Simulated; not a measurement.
# SiO (model structure) sheet: optical absorption

Aim: how much light one layer of SiO (model structure) absorbs, and at which energies. The cell was made here by substitution or stacking, whether or not such a phase is known.

Calculated with an electronic-structure code; DFT, PBE, plane-wave PAW, default files, scalar-relativistic, independent-particle optical response without local fields.

This is a report of a sequence of runs, with most program output left out.

## 1. The structure

The cell holds 4 atoms: 2 Si and 2 O. Cell: a = 3.703 Å, b = 2.943 Å, c = 28.416 Å, α = 90.0°, β = 90.0°, γ = 90.0°. All Sn replaced by Si in a single layer of SnO. Vacuum lies along c. The height across the vacuum is the one that the program set for its solve, not the one typed.

## 2. Relaxation

The structure was built or cut out here, so it is relaxed before any spectrum is computed.

This step: DFT, PBE, plane-wave PAW, default files, scalar-relativistic, relaxation.

input.yaml reads:

```yaml
crystal:
  lattice:
    - [3.70297661, 0.0, 0.0]
    - [0.0, 2.94258487, 0.0]
    - [0.0, 0.0, 18.63175157]
  atoms:
    - { symbol: Si, position: [0.0, 0.0, 0.56194369] }
    - { symbol: Si, position: [0.5, 0.5, 0.43805631] }
    - { symbol: O, position: [0.276287, 0.5, 0.5290475] }
    - { symbol: O, position: [0.776287, 0.0, 0.4709525] }
  periodic: [true, true, false]
kpoints:
  mp_grid: { grid: [7, 9, 1] }
scf:
  occupations: { method: fermi_dirac, width: 0.05 }
hamiltonian:
  xc: pbe
  pseudopotentials: { kind: paw }
output:
  forces: true
  stress: true
relax:
  f_tol: 0.02
  max_steps: 50
  cell: {}
```

Started as:

```console
$ dft run input.yaml --threads 4 --pin off --max-ram 8192MiB --backend cpu --events-out ev --progress --plain --runs-dir out
```

Elapsed: 15 s, on 4 threads of AMD EPYC 9R45, shared host; peak memory 0.6 GiB; 55 s of CPU time.

With the open boundary the program solves in a cell lengthened to 28.4 Å along the normal; volumes below are of that cell.

Step by step:

| step | energy less that of the first step (eV) | largest force component (eV/Å) | volume (Å³) |
| --- | --- | --- | --- |
| 1 | 0.0000 | 0.6698 | 309.64 |
| 2 | -0.1315 | 0.4603 | 315.26 |
| 3 | -0.3083 | 0.1149 | 317.37 |
| 4 | -0.3508 | 0.3842 | 325.81 |
| 5 | -0.3604 | 0.0851 | 328.01 |
| 6 | -0.3617 | 0.0533 | 327.22 |
| 7 | -0.3622 | 0.0125 | 327.12 |
| 8 | -0.3623 | 0.0012 | 326.99 |
| 9* | -0.4324 | 0.0107 | 326.99 |
| 10 | -0.4566 | 0.0101 | 336.21 |
| 11 | -0.4564 | 0.0162 | 343.74 |
| 12 | -0.4580 | 0.0509 | 342.15 |
| 13 | -0.4583 | 0.0518 | 341.59 |
| 14 | -0.4581 | 0.0003 | 342.09 |
| 15* | -0.4712 | 0.0028 | 342.09 |
| 16 | -0.4710 | 0.0035 | 343.85 |
| 17* | -0.4719 | 0.0037 | 343.85 |

Relaxation steps marked * repeat the geometry before them on a plane-wave basis chosen anew for their cell, so energy and pressure can jump there. Relaxation step 13 was tried and not accepted.

Forces are held to the 4 operations that the run works with; a distortion that breaks them can't arise in this run.

| cell as run | before | after | change |
| --- | --- | --- | --- |
| a (Å) | 3.703 | 4.512 | +21.9 % |
| b (Å) | 2.943 | 2.682 | -8.9 % |

The atoms that moved most (Å, along periodic axes as changes of fractional coordinates times the final cell, across vacuum about the mean position):

| atom | dx | dy | dz | length |
| --- | --- | --- | --- | --- |
| O3 | -0.130 | 0.000 | -0.262 | 0.293 |
| O4 | -0.130 | 0.000 | 0.262 | 0.293 |
| Si2 | 0.130 | 0.000 | 0.110 | 0.170 |
| Si1 | 0.130 | 0.000 | -0.110 | 0.170 |

The relaxed structure:

```cif
data_structure
_symmetry_space_group_name_H-M 'P 1'
_symmetry_Int_Tables_number 1
_cell_length_a 4.5121
_cell_length_b 2.6817
_cell_length_c 28.4165
_cell_angle_alpha 90.000
_cell_angle_beta 90.000
_cell_angle_gamma 90.000
_cell_volume 343.85
loop_
_atom_site_label
_atom_site_type_symbol
_atom_site_fract_x
_atom_site_fract_y
_atom_site_fract_z
_atom_site_occupancy
Si1 Si 0.02882 0.00000 0.36458 1
Si2 Si 0.52882 0.50000 0.29109 1
O3 O 0.24747 0.50000 0.33765 1
O4 O 0.74747 0.00000 0.31802 1
```

The relaxation ends with a largest force component of 0.0037 eV/Å.

## 3. Ground state and bands

The self-consistent density comes first; it also tells whether there is a gap, which decides the occupations and the need for a Drude term.

This step: DFT, PBE, plane-wave PAW, default files, scalar-relativistic, ground state.

The cell differs from the one that the last finished run ended in (c 28.416 → 17.090 Å).

input.yaml reads:

```yaml
crystal:
  lattice:
    - [4.5121444864, 0.0, 0.0]
    - [0.0, 2.6816993837, 0.0]
    - [0.0, 0.0, 17.09]
  atoms:
    - { symbol: Si, position: [0.0288167831, 0.0, 0.5610952325] }
    - { symbol: Si, position: [0.5288167831, 0.5, 0.4389047675] }
    - { symbol: O, position: [0.2474702169, 0.5, 0.5163212623] }
    - { symbol: O, position: [0.7474702169, 0.0, 0.4836787377] }
kpoints:
  mp_grid: { grid: [6, 10, 1] }
  band_path:
    path:
      - [0.0, 0.0, 0.0]
      - [-0.5, 0.0, 0.0]
      - [-0.5, -0.5, 0.0]
      - [0.0, -0.5, 0.0]
      - [0.0, 0.0, 0.0]
      - [-0.5, -0.5, 0.0]
    npoints: 12
scf:
  occupations: { method: fermi_dirac, width: 0.05 }
  n_extra_bands: 8
hamiltonian:
  xc: pbe
  pseudopotentials: { kind: paw }
output:
  forces: true
  stress: true
  populations: true
  write_bands: true
  write_density: true
  write_potential: true
  elf: true
  volumetric_format: npy
```

Wall time 1.9 s (4 threads); peak memory 0.54 GiB; 7.1 s of CPU time.

Numbers from this step:

| Item | Value |
| --- | --- |
| free energy | -2406.7998 eV |
| Fermi energy | -1.512 eV |
| gap by band count | 1.437 eV |
| electrons | 20 |
| symmetry operations | 4 |
| gap on the path | 1.364 eV |
| least direct gap on the path | 1.364 eV |

There is a gap, 1.36 eV on the path, so no carriers' term is needed.

Electronic bands along the path, in eV, zero at the Fermi level; v1 is the highest filled band, c1 the lowest empty one:

| point | v4 | v3 | v2 | v1 | c1 | c2 | c3 | c4 |
| --- | --- | --- | --- | --- | --- | --- | --- | --- |
| Γ | -5.22 | -4.92 | -3.96 | -1.83 | 1.99 | 2.97 | 4.38 | 4.41 |
| halfway | -5.10 | -4.96 | -4.04 | -2.19 | 1.80 | 2.98 | 3.70 | 4.84 |
| X | -5.52 | -5.52 | -3.16 | -3.16 | 2.08 | 2.08 | 4.99 | 4.99 |
| halfway | -5.12 | -5.12 | -2.41 | -2.41 | 2.78 | 2.78 | 4.46 | 4.46 |
| S | -4.93 | -4.93 | -1.10 | -1.10 | 1.30 | 1.30 | 4.43 | 4.43 |
| halfway | -5.04 | -5.04 | -0.93 | -0.93 | 0.98 | 0.98 | 5.15 | 5.15 |
| Y | -5.14 | -5.14 | -0.72 | -0.72 | 0.71 | 0.71 | 5.91 | 5.91 |
| halfway | -6.57 | -4.57 | -3.28 | -1.35 | 2.73 | 3.59 | 4.90 | 5.09 |
| Γ | -5.22 | -4.92 | -3.96 | -1.83 | 1.99 | 2.97 | 4.38 | 4.41 |
| halfway | -6.07 | -4.62 | -3.08 | -1.64 | 2.73 | 3.09 | 4.79 | 5.08 |
| S | -4.93 | -4.93 | -1.10 | -1.10 | 1.30 | 1.30 | 4.43 | 4.43 |

Electrostatic potential energy in the ca plane at fractional y = 0.000, with atoms of Si and O within 0.2 Å of it. With pseudopotentials it is smooth inside the atoms' cores, unlike the true potential.

Ten even steps from '0' (-35 eV) to '9' (3 eV), each cell a mean:
```
99999999999999999999876100279999999999999999
99999999999999999998301544789999999999999999
99999999999999999997000688999999999999999999
99999999999999999987202899999999999999999999
99999999999999999987768999999999999999999999
99999999999999999987789999999999999999999999
99999999999999999988889999999999999999999999
99999999999999999999888877899999999999999999
99999999999999999999987533689999999999999999
99999999999999999999986100279999999999999999
99999999999999999999985000169999999999999999
```
Atoms in or near the plane, at fractional coordinates: Si at (0.56, 0.03), O at (0.48, 0.75).

Valence density in the ca plane at fractional y = 0.000, with atoms of Si and O within 0.2 Å of it. It is the smooth field of the valence electrons, not physical close to the nuclei.

Ten steps, logarithmic in the rise over the least value, from '0' (0.0 e/Å³) to '9' (7.2 e/Å³), each cell a mean:
```
00000000000000000012455433432000000000000000
00000000000000000014787543321000000000000000
00000000000000000125899532210000000000000000
00000000000000001124787421000000000000000000
00000000000000001233554210000000000000000000
00000000000000001233322100000000000000000000
00000000000000001222211111000000000000000000
00000000000000000111112222110000000000000000
00000000000000000000112333321000000000000000
00000000000000000000112323332000000000000000
00000000000000000000123312432100000000000000
```
Atoms in or near the plane, at fractional coordinates: Si at (0.56, 0.03), O at (0.48, 0.75).

## 4. Spectrum

The spectrum is a sum over vertical transitions between filled and empty bands at the fixed density, so many empty bands are needed.

This step: DFT, PBE, plane-wave PAW, default files, scalar-relativistic, independent-particle optical response without local fields.

input.yaml, the sections that differ from step 3:

```yaml
kpoints:
  mp_grid: { grid: [6, 10, 1] }
scf:
  occupations: { method: fixed }
output:
  optics:
    e_range: [0, 10]
    de: 0.05
    sigma: 0.1
    nscf_kmesh: { grid: [10, 18, 1] }
    bands: { spectra_wanted_up_to: 10 }
# crystal, hamiltonian: as in step 3
```

Elapsed: 10 s, on 4 threads; peak memory 0.93 GiB.

Read-outs, printed or worked out from the files:

```
static polarisability along x                         : 2.076 Å
onset (0.5 % absorbance, or the direct gap if higher) : 1.437 eV
strongest absorbance peak                             : 9.191 eV
peak absorbance                                       : 9.732 %
least direct gap on the mesh                          : 1.437 eV
bands summed                                          : 33
spectra valid up to                                   : 14.00 eV
program's estimate of the k-sum error in Im epsilon   : 0.06 %
electrons in the f-sum                                : 10.93
```

The absorbance of the free sheet has structure finer than the step of the table below, so its rows give means over 0.5 eV, whole bins alone (the curve runs from 0 to 10 eV). Peaks (eV: height): E ∥ x 1.60: 2.22, 4.80: 8.17, 5.50: 9.39, 7.95: 8.38, 9.20: 9.72; E ∥ y 2.40: 15.0, 7.60: 8.50, 9.25: 9.81.

Table of absorbance of the free sheet by photon energy; means over each step:

| photon energy (eV) | E ∥ x (%) | E ∥ y (%) |
| --- | --- | --- |
| 0.5 | 0 | 0 |
| 1.0 | 5.3e-4 | 0.00270 |
| 1.5 | 1.40 | 6.74 |
| 2.0 | 1.79 | 10.8 |
| 2.5 | 1.24 | 11.7 |
| 3.0 | 0.904 | 5.41 |
| 3.5 | 0.853 | 3.34 |
| 4.0 | 5.78 | 2.40 |
| 4.5 | 6.87 | 2.14 |
| 5.0 | 5.31 | 1.63 |
| 5.5 | 7.71 | 1.44 |
| 6.0 | 4.96 | 2.30 |
| 6.5 | 3.45 | 1.49 |
| 7.0 | 2.95 | 1.27 |
| 7.5 | 2.89 | 5.05 |
| 8.0 | 7.42 | 5.45 |
| 8.5 | 5.62 | 3.00 |
| 9.0 | 6.41 | 6.98 |
| 9.5 | 7.85 | 7.95 |

The Im polarisability per area has structure finer than the step of the table below, so its rows give means over 0.5 eV, whole bins alone (the curve runs from 0 to 10 eV). Peaks (eV: height): E ∥ x 1.55: 2.25, 4.80: 2.92, 5.50: 2.97, 7.95: 1.81, 9.20: 1.84; E ∥ y 1.60: 11.7, 2.40: 11.6, 7.60: 1.92.

Table of Im polarisability per area by photon energy; means over each step:

| photon energy (eV) | E ∥ x (Å) | E ∥ y (Å) |
| --- | --- | --- |
| 0.5 | 0 | 0 |
| 1.0 | 6.7e-4 | 0.00342 |
| 1.5 | 1.42 | 7.44 |
| 2.0 | 1.45 | 9.54 |
| 2.5 | 0.800 | 8.53 |
| 3.0 | 0.480 | 3.04 |
| 3.5 | 0.385 | 1.56 |
| 4.0 | 2.41 | 0.968 |
| 4.5 | 2.58 | 0.765 |
| 5.0 | 1.80 | 0.527 |
| 5.5 | 2.40 | 0.413 |
| 6.0 | 1.37 | 0.620 |
| 6.5 | 0.867 | 0.366 |
| 7.0 | 0.683 | 0.288 |
| 7.5 | 0.623 | 1.12 |
| 8.0 | 1.58 | 1.14 |
| 8.5 | 1.11 | 0.571 |
| 9.0 | 1.20 | 1.32 |
| 9.5 | 1.42 | 1.44 |

Re polarisability per area against photon energy:

| photon energy (eV) | E ∥ x (Å) | E ∥ y (Å) |
| --- | --- | --- |
| 0.00 | 2.08 | 5.46 |
| 0.25 | 2.09 | 5.54 |
| 0.50 | 2.14 | 5.80 |
| 0.75 | 2.24 | 6.33 |
| 1.00 | 2.44 | 7.37 |
| 1.25 | 2.96 | 10.2 |
| 1.50 | 3.43 | 12.9 |
| 1.75 | 1.74 | 4.72 |
| 2.00 | 1.33 | 2.71 |
| 2.25 | 1.19 | 1.75 |
| 2.50 | 1.21 | -4.80 |
| 2.75 | 1.35 | -4.17 |
| 3.00 | 1.54 | -3.24 |
| 3.25 | 1.79 | -2.55 |
| 3.50 | 2.24 | -2.01 |
| 3.75 | 3.66 | -1.58 |
| 4.00 | 2.24 | -1.23 |
| 4.25 | 1.60 | -0.935 |
| 4.50 | 1.24 | -0.686 |
| 4.75 | 0.748 | -0.544 |
| 5.00 | -0.194 | -0.683 |
| 5.25 | 1.45 | -0.253 |
| 5.50 | 0.254 | 0.0612 |
| 5.75 | -0.510 | 0.168 |
| 6.00 | -0.370 | -0.0766 |
| 6.25 | -0.257 | 0.00884 |
| 6.50 | -0.164 | 0.145 |
| 6.75 | 0.0617 | 0.314 |
| 7.00 | 0.179 | 0.521 |
| 7.25 | 0.320 | 0.893 |
| 7.50 | 0.759 | 1.61 |
| 7.75 | 1.27 | 0.223 |
| 8.00 | 0.324 | -0.0412 |
| 8.25 | 0.185 | -0.0205 |
| 8.50 | -0.137 | 0.449 |
| 8.75 | 0.171 | 0.741 |
| 9.00 | 0.894 | 1.10 |
| 9.25 | 0.0573 | 0.273 |
| 9.50 | -0.308 | -0.224 |
| 9.75 | -0.394 | -0.263 |
| 10.00 | -0.288 | -0.196 |

## 5. Static response with local fields

Perturbation theory gives the static response with local fields and the functional's kernel, and it needs no empty bands.

This step: DFT, PBE, plane-wave PAW, default files, scalar-relativistic, static field response by perturbation theory with local fields.

input.yaml, the sections that differ from step 4:

```yaml
crystal:
  lattice:
    - [4.5121444864, 0.0, 0.0]
    - [0.0, 2.6816993837, 0.0]
    - [0.0, 0.0, 17.09]
  atoms:
    - { symbol: Si, position: [0.0288167831, 0.0, 0.5610952325] }
    - { symbol: Si, position: [0.5288167831, 0.5, 0.4389047675] }
    - { symbol: O, position: [0.2474702169, 0.5, 0.5163212623] }
    - { symbol: O, position: [0.7474702169, 0.0, 0.4836787377] }
  periodic: [true, true, false]
dielectric: {}
# kpoints, scf, hamiltonian: as in step 4
# output: removed
```

Run time: 15 s. Hardware: 4 threads; peak memory 1.2 GiB.

Read-outs, printed or worked out from the files:

```
static polarisability along x : 1.825 Å
```

Polarisability per area with local fields (Å):

```
1.82 0.00 0.00
0.00 5.15 0.00
0.00 0.00 0.34
```

Diagonal elements. Born, by row:

| atom | Z*xx (e) | Z*yy (e) | Z*zz (e) |
| --- | --- | --- | --- |
| Si1 | 2.482 | 3.192 | 0.319 |
| Si2 | 2.482 | 3.192 | 0.319 |
| O3 | -2.482 | -3.192 | -0.319 |
| O4 | -2.482 | -3.192 | -0.319 |

The principal values of the polarisability per area with local fields are 0.34, 1.82 and 5.15 Å.

## 6. What came out

* gap on the path: 1.36 eV
* least direct gap on the path: 1.36 eV
* static polarisability along x: 2.08 Å
* onset (0.5 % absorbance, or the direct gap if higher): 1.44 eV
* strongest absorbance peak: 9.19 eV
* peak absorbance: 9.73 %
* static polarisability along x (static response with local fields): 1.82 Å

At this level (PBE, independent particles) the SiO sheet has a static in-plane polarisability of 2.08 Å (1.82 Å with local fields) and absorbs 1.5 % of green light at normal incidence (E ∥ x). The gap on the path is direct, 1.36 eV. In the base run the highest peak of the absorbance is 9.7 % of normally incident light, at 9.19 eV (E ∥ x, up to 10 eV). With local fields and the functional's kernel the static response is 1.82 against 2.08 for independent particles (-12 %). In the base spectrum excitons and phonon-assisted transitions are missing, and so are local fields; PBE gaps are as a rule too small, which pulls the onset down and the polarisability up. In the base run ε includes the program's bounded estimate of what the bands above those summed add. In the base run the cell is 17.1 Å high, and the in-plane polarisability is (ε − 1) times that height over 4π; a run in another cell uses its own height.

[Logs are printed without paths, hosts, clocks, repeated set-up lines and the standing remarks that a program may print on its own settings, such as how far it seeks lower states.]

[Hosts, paths, dates, database ids (printed as entryN), source tags and the programs' standing remarks are cut or masked in the printed files.]
